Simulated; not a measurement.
# Sensitivity of the G0W0 gap of HgS (P3_221)

A base run on HgS (P3_221), then changed inputs.

Main program and level: unnamed code; G0W0 on PBE, plane waves, PAW.

## 1. The structure

It takes space group P3_221 (No. 154, trigonal). The conventional cell has a = 4.431 Å, b = 4.431 Å, c = 9.746 Å, α = 90.00°, β = 90.00°, γ = 120.00°. Hg has 2 S at 2.39 Å nearest. Nearest to S lie 2 Hg at 2.39 Å. Farther neighbours and most contacts between anions are not listed.

The cell and positions are those that the Materials Project relaxed with its own functionals (PBE, PBE+U or r2SCAN), kept fixed. Spin-orbit coupling is left out unless a step names it. The default PAW set here is soft_2. Its files were made with PBE.

## 2. The base run: 6×6×2 mesh, 457 empty bands, screening to 114 eV

Now the one-shot GW correction: screening in the RPA, then the self-energy of the levels asked for.

input.yaml reads:

```yaml
crystal:
  lattice:
    - [4.4307081365, 0.0, 0.0]
    - [-2.2153540683, 3.837105803, 0.0]
    - [0.0, 0.0, 9.745591]
  atoms:
    - { symbol: Hg, position: [0.24155, 0.0, 0.66666667] }
    - { symbol: Hg, position: [0.75845, 0.75845, 0.0] }
    - { symbol: Hg, position: [0.0, 0.24155, 0.33333333] }
    - { symbol: S, position: [0.543488, 0.0, 0.16666667] }
    - { symbol: S, position: [0.456512, 0.456512, 0.5] }
    - { symbol: S, position: [0.0, 0.543488, 0.83333333] }
kpoints:
  mp_grid: { grid: [6, 6, 2] }
hamiltonian:
  xc: pbe
scf:
  occupations: { method: fixed }
gw:
  n_empty_bands: 457
  ecut_chi: 114
  qp_bands: [v2, c2]
  qp_kpoints: band_edges
  screening: { model: contour_deformation }
```

Run with:

```sh
> dft run input.yaml --threads 3 --pin off --max-ram 64512MiB --backend cuda --events-out ev --progress --plain --runs-dir out --devices 1 --max-vram 24GiB  # rebuilt from the run's record
```

Numbers of over 12 decimals in the logs are rounded to 6 here.

Output:

```text
GPUs: using 1 of 1 available (devices: 1).
Engine: dft, x86_64-unknown-linux-gnu
Pseudopotentials: kind: paw
Pseudopotential: Hg, paw, valence charge 20, recommended cutoff 420 eV (normal), Hg.paw
Pseudopotential: S, paw, valence charge 6, recommended cutoff 420 eV (normal), S.paw
Functional definition: PBE
  parameter kappa = 0.804
  parameter beta = 0.066725
  exchange = pbe_x(kappa = kappa, mu = beta*pi^2/3)
  correlation = pbe_c(beta = beta)
device memory: the entry about to start is reckoned to put 2.6 GiB on a device that reports 66.5 GiB free (of which the cap on the GPU budget leaves the run 24.0 GiB)
GPU FFT provider: cuFFT
GPU libraries: cuBLAS 13.8.2, cuFFT 12.4.0, cuSOLVER 12.3.4
Crystal: 6 atoms, lattice volume = 165.686 Å³
Basis set: ecut = 420 eV, 3267 PW (Γ)
Bands: 47, of which v1, the nominal top of the filled ones, is band 39 counted from 1 (38 counted from 0)
Symmetry: 6 space group operations
Space group: P3221 (ITA 154), of the structure as read, at distance tolerance 5.5e-5 Å
k-points: 14 of 72 (time reversal used)
Non-local potential: Hg, projectors of the file, l = 0: 3, l = 1: 2, l = 2: 2, l = 3: 1
Non-local potential: S, projectors of the file, l = 0: 2, l = 1: 2, l = 2: 2
PAW form: soft (Blöchl's): semilocal exchange-correlation on the pseudo side does not see the compensation charge
PAW one-centre angular grid: Hg, 590 points (default); XC on 64 Gauss nodes
PAW one-centre angular grid: S, 110 points (default); XC on 64 Gauss nodes
Initial density: superposition of atomic densities (neutral atoms: chi_scale 0, normalization atom), corrected by the library's trained network
Initial wavefunctions: pseudopotential atomic-orbital guess
GPU buffer pool allocated for 64800 grid points (all kernels)
GPU transforms: local potential and band sums: pruned to the plane-wave sphere, on 30×30×72
Functional: x = pbe(κ = 0.804, μ = 0.219515), c = pbe(β = 0.066725)
SCF iter   1: F=—  HF=-44147.460538 eV  |F-HF|=—  |Δ(HF+E_count)|=         —  Δρ=1.25e-3  dr2=2.07e-3  ethr=1.77e-3  ⟨swp⟩=5.0  Hψ=2412  notcnv=0  defer=76
preconditioner: auto → Resta (q_TF=auto, 2.406 Å⁻¹)  ε∞=5.6  [insulator: Δε(μ)=1.702 eV  Ē_g=9.893 eV  n_scr=36 (ndim 8)  ℏωp=21.2 eV  f_vac=0.078  ε∞_Penn≈5.6]
SCF iter   2: F=—  HF=-44147.461223 eV  |F-HF|=—  |Δ(HF+E_count)|=   6.85e-4  Δρ=6.62e-4  dr2=3.87e-4  ethr=2.65e-6  ⟨swp⟩=2.1  Hψ=1197  notcnv=0  defer=81
SCF iter   3: F=—  HF=-44147.461706 eV  |F-HF|=—  |Δ(HF+E_count)|=   4.83e-4  Δρ=1.73e-4  dr2=4.32e-5  ethr=4.96e-7  ⟨swp⟩=2.4  Hψ=998  notcnv=0  defer=81
SCF iter   4: F=—  HF=-44147.461766 eV  |F-HF|=—  |Δ(HF+E_count)|=   5.96e-5  Δρ=4.02e-5  dr2=2.69e-6  ethr=5.54e-8  ⟨swp⟩=2.0  Hψ=982  notcnv=0  defer=66
[...]
NSCF: frozen V_eff on 14 k-points
G₀W₀ screening: q 1/14
[... further progress lines ...]
SCF converged after 6 iterations
Free energy (F): -44147.461770 eV
Harris-Foulkes:  -44147.461770 eV  (|F-HF|=2.42e-8)
Internal energy: -44147.461770 eV  (E = F + TS)
E sigma→0 (E₀):  -44147.461770 eV
Fermi energy:    6.485242 eV
--- Per-component energies (eV) ---
  E_band       = -1584.707607
  E_kinetic    = 2124.778495
  E_local      = -10643.179552  (includes V_loc(G=0)·N_el)
  E_nonlocal   = 303.189013
  E_hartree    = 4506.394151
  E_xc         = -949.233878
  E_vxc        = -1044.425704  (∫ρ·V_xc dr)
  E_paw        = -31633.430280  (= ΣΔE_a)
  E_vpaw       = -1337.863080  (= ΣTr[D̂ρ^β])
  E_aug_tail   = 0.002785  (compensation charges beyond the density's cutoff)
  E_ewald      = -7855.982503
  E_smearing   = -0.000000  (= −TS)
  E_closure    = 0.000000  (closes the sum)
  Σ components = -44147.461770   (vs F -44147.461770, Δ=0.00e0)
--- Band table (eV; the first three rows and the last of 14) ---
  k-point 0: bands = [... 35 lower, 5.2782, 6.3829, 6.4735, 6.4735, 8.1823, 9.9375, 9.9375, 11.1694, ... 4 higher]
  k-point 1: bands = [... 35 lower, 5.3499, 6.4197, 6.4852, 6.4852, 8.9604, 8.9604, 9.7233, 11.0331, ... 4 higher]
  k-point 2: bands = [... 35 lower, 5.4353, 5.9977, 6.2245, 6.4198, 8.5454, 10.0499, 10.2839, 10.7930, ... 4 higher]
  k-point 13: bands = [... 35 lower, 4.7753, 5.1984, 5.1984, 5.9864, 9.5588, 9.9224, 9.9224, 11.3951, ... 4 higher]
--- G₀W₀: contour deformation, 7 samples at zero and on the imaginary axis and 1 off it, 72 q-points, 457 empty bands' worth ---
  eigenvalues of the whole cell's RPA ε∞ on this k-mesh (on a slab, of 1 + 4πα/V) = 5.5382, 5.5382, 7.7306; static W/v taken at q = 0 is 0.155540
  bands read: the sum over 496 bands ends inside a degenerate multiplet in 1 slot, whose members it reads at an even weight; the widest, k=13: bands 496 to 497 (counted from 1) at 1/2 each
  gw.qp_kpoints: band_edges: 14 of 14 stored k-points solved, in 1 pass; an edge of the gap read off the rows below is read off those points alone
    ik  band        ε_KS         Σx   Σc(E_QP)       V_xc       Z   E_QP_lin       E_QP  E_QP is
     0    38      6.4735   -19.8649     2.4954   -16.7529  0.7313     5.8486     5.8570  root
     0    39      6.4735   -19.8649     2.4954   -16.7529  0.7313     5.8486     5.8570  root
     0    40      8.1823   -14.5419    -2.7803   -17.6580  0.7712     8.5192     8.5180  root
     0    41      9.9375    -9.7560    -3.6990   -13.7636  0.7750    10.2478    10.2461  root
     1    38      6.4852   -20.0208     2.5186   -16.8784  0.7315     5.8529     5.8615  root
     1    39      6.4852   -20.0208     2.5186   -16.8784  0.7315     5.8529     5.8615  root
     1    40      8.9604   -13.1450    -3.3560   -16.9192  0.7664     9.3811     9.3786  root
     1    41      8.9604   -13.1450    -3.3560   -16.9192  0.7664     9.3811     9.3786  root
[...]
13    38      5.1984   -18.0885     2.8295   -14.5832  0.7108     4.5047     4.5227  root
    13    39      5.9864   -18.9958     2.3780   -15.9498  0.7347     5.3076     5.3185  root
    13    40      9.5588   -10.7720    -3.6976   -14.9242  0.7658    10.0169    10.0134  root
    13    41      9.9224   -11.8559    -3.9441   -16.3139  0.7545    10.4418    10.4362  root
```

It took 36 s on 1 × NVIDIA H100 80GB HBM3 (shared by 3 runs) with 3 threads of AMD EPYC 7R13 (Zen 3), shared host; peak memory 2.1 GiB; 40 s of CPU time.

In the SCF lines HF is the Harris–Foulkes energy and dr2 the Hartree energy of the density residual, in eV; the loop may stop once dr2 is under the threshold and the program's other checks hold. Hψ counts applications of the Hamiltonian.

This step gave:

| Property | Result |
| --- | --- |
| bands summed | 496 |
| RPA ε∞ on this mesh (eigenvalues) | 5.538, 5.538, 7.731 |
| plane waves in the screening matrix | 461 |
| q-points in the mesh | 72 |
| G0W0 gap on the mesh | 2.657 eV |
| k of the valence top | 0, 0, -0.5 |
| k of the conduction bottom | 0, 0, 0 |
| starting gap on the mesh | 1.697 eV |
| Z at the valence top | 0.7315 |
| Z at the conduction bottom | 0.7712 |
| least direct G0W0 gap on the computed points | 2.661 eV |

The gap on the mesh goes from 1.70 eV to 2.66 eV, a correction of +0.96 eV. Between the two edge states, bare exchange in place of the xc potential would open the gap by 6.26 eV, and correlation takes back 5.30 eV.

## 3. Variant: low screening cutoff

Edit input.yaml of step 2 so:

```diff
@@ -19,4 +19,4 @@
 gw:
-  n_empty_bands: 457
-  ecut_chi: 114
+  n_empty_bands: 494
+  ecut_chi: 40
   qp_bands: [v2, c2]
```

Output:

```text
GPUs: using 1 of 1 available (devices: 1).
[...]
GPU FFT provider: cuFFT
GPU libraries: cuBLAS 13.8.2, cuFFT 12.4.0, cuSOLVER 12.3.4
Crystal: 6 atoms, lattice volume = 165.686 Å³
Basis set: ecut = 420 eV, 3267 PW (Γ)
Bands: 47, of which v1, the nominal top of the filled ones, is band 39 counted from 1 (38 counted from 0)
[... 1 set-up line as in the run before ...]
[...]
k-points: 14 of 72 (time reversal used)
[...]
GPU buffer pool allocated for 64800 grid points (all kernels)
[...]
SCF iter   1: F=—  HF=-44147.460538 eV  |F-HF|=—  |Δ(HF+E_count)|=         —  Δρ=1.25e-3  dr2=2.07e-3  ethr=1.77e-3  ⟨swp⟩=5.0  Hψ=2412  notcnv=0  defer=76
[...]
SCF iter   6: F=-44147.461770 eV  HF=-44147.461770 eV  |F-HF|=2.42e-8  |Δ(HF+E_count)|=   3.34e-7  Δρ=3.52e-6  dr2=2.54e-8  ethr=1.28e-10  ⟨swp⟩=10.1  Hψ=2487  notcnv=0
SCF 1 converged in 6 iterations: F = -44147.461770 eV  dr2 = 2.54e-8
[...]
NSCF: frozen V_eff on 14 k-points
[...]
G₀W₀ screening: q 1/14
[... further progress lines ...]
SCF converged after 6 iterations
Free energy (F): -44147.461770 eV
[...]
Internal energy: -44147.461770 eV  (E = F + TS)
E sigma→0 (E₀):  -44147.461770 eV
Fermi energy:    6.485242 eV
[...]
--- Band table (eV; the first three rows and the last of 14) ---
  k-point 0: bands = [... 35 lower, 5.2782, 6.3829, 6.4735, 6.4735, 8.1823, 9.9375, 9.9375, 11.1694, ... 4 higher]
  k-point 1: bands = [... 35 lower, 5.3499, 6.4197, 6.4852, 6.4852, 8.9604, 8.9604, 9.7233, 11.0331, ... 4 higher]
  k-point 2: bands = [... 35 lower, 5.4353, 5.9977, 6.2245, 6.4198, 8.5454, 10.0499, 10.2839, 10.7930, ... 4 higher]
  k-point 13: bands = [... 35 lower, 4.7753, 5.1984, 5.1984, 5.9864, 9.5588, 9.9224, 9.9224, 11.3951, ... 4 higher]
[...]
0    38      6.4735   -19.8649     2.7850   -16.7529  0.7423     6.1443     6.1465  root
     0    39      6.4735   -19.8649     2.7850   -16.7529  0.7423     6.1443     6.1465  root
     0    40      8.1823   -14.5419    -2.6341   -17.6580  0.7810     8.6670     8.6643  root
     0    41      9.9375    -9.7560    -3.5776   -13.7636  0.7805    10.3709    10.3675  root
     1    38      6.4852   -20.0208     2.8049   -16.8784  0.7425     6.1453     6.1477  root
     1    39      6.4852   -20.0208     2.8049   -16.8784  0.7425     6.1453     6.1477  root
     1    40      8.9604   -13.1450    -3.1805   -16.9192  0.7755     9.5596     9.5541  root
     1    41      8.9604   -13.1450    -3.1805   -16.9192  0.7755     9.5596     9.5541  root
[...]
13    38      5.1984   -18.0885     3.0268   -14.5832  0.7201     4.7117     4.7200  root
    13    39      5.9864   -18.9958     2.6337   -15.9498  0.7441     5.5703     5.5741  root
    13    40      9.5588   -10.7720    -3.5116   -14.9242  0.7729    10.2067    10.1993  root
    13    41      9.9224   -11.8559    -3.7066   -16.3139  0.7633    10.6869    10.6738  root
```

The job ended after 27 s (1 × NVIDIA H100 80GB HBM3 (shared by 3 runs) with 3 threads; peak memory 1.8 GiB; 44 s of CPU time).

Against the base:

| setting | base | variant |
| --- | --- | --- |
| empty bands | 457 | 494 |
| screening cutoff (eV) | 114 | 40 |

| quantity | variant | base |
| --- | --- | --- |
| starting gap on the mesh | 1.697 | 1.697 |
| G0W0 gap on the mesh | 2.517 | 2.657 |
| least direct G0W0 gap on the computed points | 2.518 | 2.661 |
| Z at the valence top | 0.742 | 0.731 |
| Z at the conduction bottom | 0.781 | 0.771 |

## 4. Variant: all filled levels at the zone centre

Edit input.yaml of step 3 so:

```diff
@@ -19,6 +19,6 @@
 gw:
-  n_empty_bands: 494
-  ecut_chi: 40
-  qp_bands: [v2, c2]
-  qp_kpoints: band_edges
+  n_empty_bands: 376
+  ecut_chi: 100
+  qp_bands: [lowest, c2]
+  qp_kpoints: [[0, 0, 0]]
   screening: { model: contour_deformation }
```

Output:

```text
GPUs: using 1 of 1 available (devices: 1).
[...]
GPU FFT provider: cuFFT
GPU libraries: cuBLAS 13.8.2, cuFFT 12.4.0, cuSOLVER 12.3.4
Crystal: 6 atoms, lattice volume = 165.686 Å³
Basis set: ecut = 420 eV, 3267 PW (Γ)
Bands: 47, of which v1, the nominal top of the filled ones, is band 39 counted from 1 (38 counted from 0)
[... 1 set-up line as in the run before ...]
[...]
k-points: 14 of 72 (time reversal used)
[...]
GPU buffer pool allocated for 64800 grid points (all kernels)
[...]
SCF iter   1: F=—  HF=-44147.460538 eV  |F-HF|=—  |Δ(HF+E_count)|=         —  Δρ=1.25e-3  dr2=2.07e-3  ethr=1.77e-3  ⟨swp⟩=5.0  Hψ=2412  notcnv=0  defer=76
[...]
SCF iter   6: F=-44147.461770 eV  HF=-44147.461770 eV  |F-HF|=2.42e-8  |Δ(HF+E_count)|=   3.34e-7  Δρ=3.52e-6  dr2=2.54e-8  ethr=1.28e-10  ⟨swp⟩=10.1  Hψ=2487  notcnv=0
SCF 1 converged in 6 iterations: F = -44147.461770 eV  dr2 = 2.54e-8
[...]
G₀W₀ screening: q 1/14
[... further progress lines ...]
SCF converged after 6 iterations
Free energy (F): -44147.461770 eV
[...]
Internal energy: -44147.461770 eV  (E = F + TS)
E sigma→0 (E₀):  -44147.461770 eV
Fermi energy:    6.485242 eV
[...]
--- Band table (eV; the first three rows and the last of 14) ---
  k-point 0: bands = [... 35 lower, 5.2782, 6.3829, 6.4735, 6.4735, 8.1823, 9.9375, 9.9375, 11.1694, ... 4 higher]
  k-point 1: bands = [... 35 lower, 5.3499, 6.4197, 6.4852, 6.4852, 8.9604, 8.9604, 9.7233, 11.0331, ... 4 higher]
[...]
0     4    -56.0421   -57.4556    13.4277   -40.8775  0.6199   -59.4153   -59.1925  root ?
     0     5    -56.0421   -57.4556    13.4277   -40.8775  0.6199   -59.4153   -59.1925  root ?
     0     6    -56.0408   -57.4595    13.4311   -40.8808  0.6188   -59.4079   -59.1884  root ?
     0     7    -55.8487   -57.5937    13.3134   -40.9408  0.6150   -59.3192   -59.1882  root ?
     0     8    -55.8484   -57.5950    13.3130   -40.9414  0.6152   -59.3195   -59.1889  root ?
     0     9    -55.8484   -57.5950    13.3130   -40.9414  0.6152   -59.3195   -59.1889  root ?
     0    10    -55.8350   -57.6021    13.3273   -40.9438  0.6135   -59.3033   -59.1660  root ?
     0    11    -55.8350   -57.6021    13.3273   -40.9438  0.6135   -59.3033   -59.1660  root ?
     0    12    -55.8346   -57.6043    13.3277   -40.9448  0.6140   -59.3060   -59.1664  root ?
     0    13     -6.1252   -24.3416     7.6407   -16.4665  0.6182    -6.3624    -6.3596  root
     0    14     -5.2827   -24.2005     7.3674   -16.6266  0.6352    -5.4908    -5.4891  root
     0    15     -5.2827   -24.2005     7.3674   -16.6266  0.6352    -5.4908    -5.4891  root
     0    16     -0.3323   -30.4882     5.3824   -24.2876  0.6937    -1.1639    -1.1505  root
     0    17     -0.3323   -30.4882     5.3824   -24.2876  0.6937    -1.1639    -1.1505  root
     0    18      0.1508   -31.3172     5.5249   -24.7887  0.7035    -0.8834    -0.8528  root
     0    19      0.1988   -32.4065     5.5720   -25.7011  0.7070    -0.9699    -0.9346  root
     0    20      0.1988   -32.4065     5.5720   -25.7011  0.7070    -0.9699    -0.9346  root
[...]
0    38      6.4735   -19.8649     2.5525   -16.7529  0.7320     5.9073     5.9141  root
     0    39      6.4735   -19.8649     2.5525   -16.7529  0.7320     5.9073     5.9141  root
     0    40      8.1823   -14.5419    -2.7271   -17.6580  0.7718     8.5729     8.5712  root
     0    41      9.9375    -9.7560    -3.6567   -13.7636  0.7754    10.2906    10.2884  root
```

It took 40 s on 1 × NVIDIA H100 80GB HBM3 (shared by 3 runs) with 3 threads; peak memory 1.7 GiB; 71 s of CPU time.

Absolute levels on the run's own zero. QP, by row, the first 40 of 41 rows:

| k index | band | KS (eV) | Sigma_x (eV) | Sigma_c (eV) | Vxc (eV) | Z | QP linearised (eV) | QP (eV) | source | doubts |
| --- | --- | --- | --- | --- | --- | --- | --- | --- | --- | --- |
| 0 | 1 | -107.5 | -68.97 | 17.71 | -47.07 | 0.6861 | -113.3 | -111.6 | root | energies_apart,sigma_c_rises |
| 0 | 2 | -107.5 | -68.97 | 17.71 | -47.07 | 0.6861 | -113.3 | -111.6 | root | energies_apart,sigma_c_rises |
| 0 | 3 | -107.5 | -68.97 | 17.71 | -47.07 | 0.6861 | -113.3 | -111.6 | root | energies_apart,sigma_c_rises |
| 0 | 4 | -56.04 | -57.46 | 13.43 | -40.88 | 0.6199 | -59.42 | -59.19 | root | energies_apart |
| 0 | 5 | -56.04 | -57.46 | 13.43 | -40.88 | 0.6199 | -59.42 | -59.19 | root | energies_apart |
| 0 | 6 | -56.04 | -57.46 | 13.43 | -40.88 | 0.6188 | -59.41 | -59.19 | root | energies_apart |
| 0 | 7 | -55.85 | -57.59 | 13.31 | -40.94 | 0.615 | -59.32 | -59.19 | root | energies_apart |
| 0 | 8 | -55.85 | -57.59 | 13.31 | -40.94 | 0.6152 | -59.32 | -59.19 | root | energies_apart |
| 0 | 9 | -55.85 | -57.59 | 13.31 | -40.94 | 0.6152 | -59.32 | -59.19 | root | energies_apart |
| 0 | 10 | -55.84 | -57.6 | 13.33 | -40.94 | 0.6135 | -59.3 | -59.17 | root | energies_apart |
| 0 | 11 | -55.84 | -57.6 | 13.33 | -40.94 | 0.6135 | -59.3 | -59.17 | root | energies_apart |
| 0 | 12 | -55.83 | -57.6 | 13.33 | -40.94 | 0.614 | -59.31 | -59.17 | root | energies_apart |
| 0 | 13 | -6.125 | -24.34 | 7.641 | -16.47 | 0.6182 | -6.362 | -6.36 | root |  |
| 0 | 14 | -5.283 | -24.2 | 7.367 | -16.63 | 0.6352 | -5.491 | -5.489 | root |  |
| 0 | 15 | -5.283 | -24.2 | 7.367 | -16.63 | 0.6352 | -5.491 | -5.489 | root |  |
| 0 | 16 | -0.3323 | -30.49 | 5.382 | -24.29 | 0.6937 | -1.164 | -1.151 | root |  |
| 0 | 17 | -0.3323 | -30.49 | 5.382 | -24.29 | 0.6937 | -1.164 | -1.151 | root |  |
| 0 | 18 | 0.1508 | -31.32 | 5.525 | -24.79 | 0.7035 | -0.8834 | -0.8528 | root |  |
| 0 | 19 | 0.1988 | -32.41 | 5.572 | -25.7 | 0.707 | -0.9699 | -0.9346 | root |  |
| 0 | 20 | 0.1988 | -32.41 | 5.572 | -25.7 | 0.707 | -0.9699 | -0.9346 | root |  |
| 0 | 21 | 0.4123 | -33.3 | 5.606 | -26.54 | 0.7109 | -0.7829 | -0.7424 | root |  |
| 0 | 22 | 0.5506 | -33.11 | 5.45 | -26.53 | 0.7144 | -0.6252 | -0.5863 | root |  |
| 0 | 23 | 0.6308 | -34.31 | 5.534 | -27.6 | 0.7211 | -0.5884 | -0.5463 | root |  |
| 0 | 24 | 0.6308 | -34.31 | 5.534 | -27.6 | 0.7211 | -0.5884 | -0.5463 | root |  |
| 0 | 25 | 0.8292 | -34.51 | 5.505 | -27.68 | 0.7271 | -0.5573 | -0.5012 | root |  |
| 0 | 26 | 0.8292 | -34.51 | 5.505 | -27.68 | 0.7271 | -0.5573 | -0.5012 | root |  |
| 0 | 27 | 0.8641 | -34.73 | 5.512 | -27.89 | 0.7278 | -0.5192 | -0.4638 | root |  |
| 0 | 28 | 0.8641 | -34.73 | 5.512 | -27.89 | 0.7278 | -0.5192 | -0.4638 | root |  |
| 0 | 29 | 0.9447 | -35 | 5.488 | -28.18 | 0.73 | -0.4481 | -0.3931 | root |  |
| 0 | 30 | 0.9539 | -35.06 | 5.526 | -28.22 | 0.7282 | -0.4109 | -0.358 | root |  |
| 0 | 31 | 2.884 | -20.61 | 3.02 | -16.77 | 0.7289 | 2.052 | 2.056 | root |  |
| 0 | 32 | 2.884 | -20.61 | 3.02 | -16.77 | 0.7289 | 2.052 | 2.056 | root |  |
| 0 | 33 | 4.839 | -18.14 | 1.702 | -15.87 | 0.7463 | 4.27 | 4.277 | root |  |
| 0 | 34 | 4.928 | -18.54 | 2.068 | -15.97 | 0.7384 | 4.422 | 4.427 | root |  |
| 0 | 35 | 5.278 | -18.11 | 2.284 | -15.29 | 0.7286 | 4.732 | 4.739 | root |  |
| 0 | 36 | 5.278 | -18.11 | 2.284 | -15.29 | 0.7286 | 4.732 | 4.739 | root |  |
| 0 | 37 | 6.383 | -19.34 | 2.701 | -16.07 | 0.7253 | 5.8 | 5.808 | root |  |
| 0 | 38 | 6.473 | -19.86 | 2.553 | -16.75 | 0.732 | 5.907 | 5.914 | root |  |
| 0 | 39 | 6.473 | -19.86 | 2.553 | -16.75 | 0.732 | 5.907 | 5.914 | root |  |
| 0 | 40 | 8.182 | -14.54 | -2.727 | -17.66 | 0.7718 | 8.573 | 8.571 | root |  |

Against the base:

| setting | base | variant |
| --- | --- | --- |
| empty bands | 457 | 376 |
| screening cutoff (eV) | 114 | 100 |
| levels asked | v2 to c2 | lowest to c2 |
| points asked | band edges | [[0, 0, 0]] |

## 5. Summary of results

```json
{
 "base": "2.66 eV, 36 s",
 "low screening cutoff": "2.52 eV, 27 s",
 "all filled levels at the zone centre": "direct gap at the listed points 2.66 eV, 40 s"
}
```

Low screening cutoff: the gap moves by −0.14 eV; such settings are too crude to quote. The variant differs from the base in empty bands and screening cutoff together, so the change can't be laid to one of them. All filled levels at the zone centre: only the listed points were computed; the least direct gap there is 2.66 eV, with empty bands, screening cutoff, levels asked and points asked changed against the base. All runs here use a coarse mesh and modest cutoffs; they test settings and are not final values. The many-body steps are scalar-relativistic: spin-orbit coupling is not in them.

[Paths, hosts, dates, memory and timing lines, banners, echoed tables and standing remarks are left out of the program output.]

[Logs are printed without paths, hosts, clocks, repeated set-up lines and the standing remarks that a program may print on its own settings, such as how far it seeks lower states.]

[Runs of the session that timed out or met a known fault of the program may be left out.]

[Cells called generated may have been cut or substituted from an entry of the Crystallography Open Database or the Materials Project.]

[Hosts, paths, dates, database ids (printed as entryN), source tags and the programs' standing remarks are cut or masked in the printed files.]
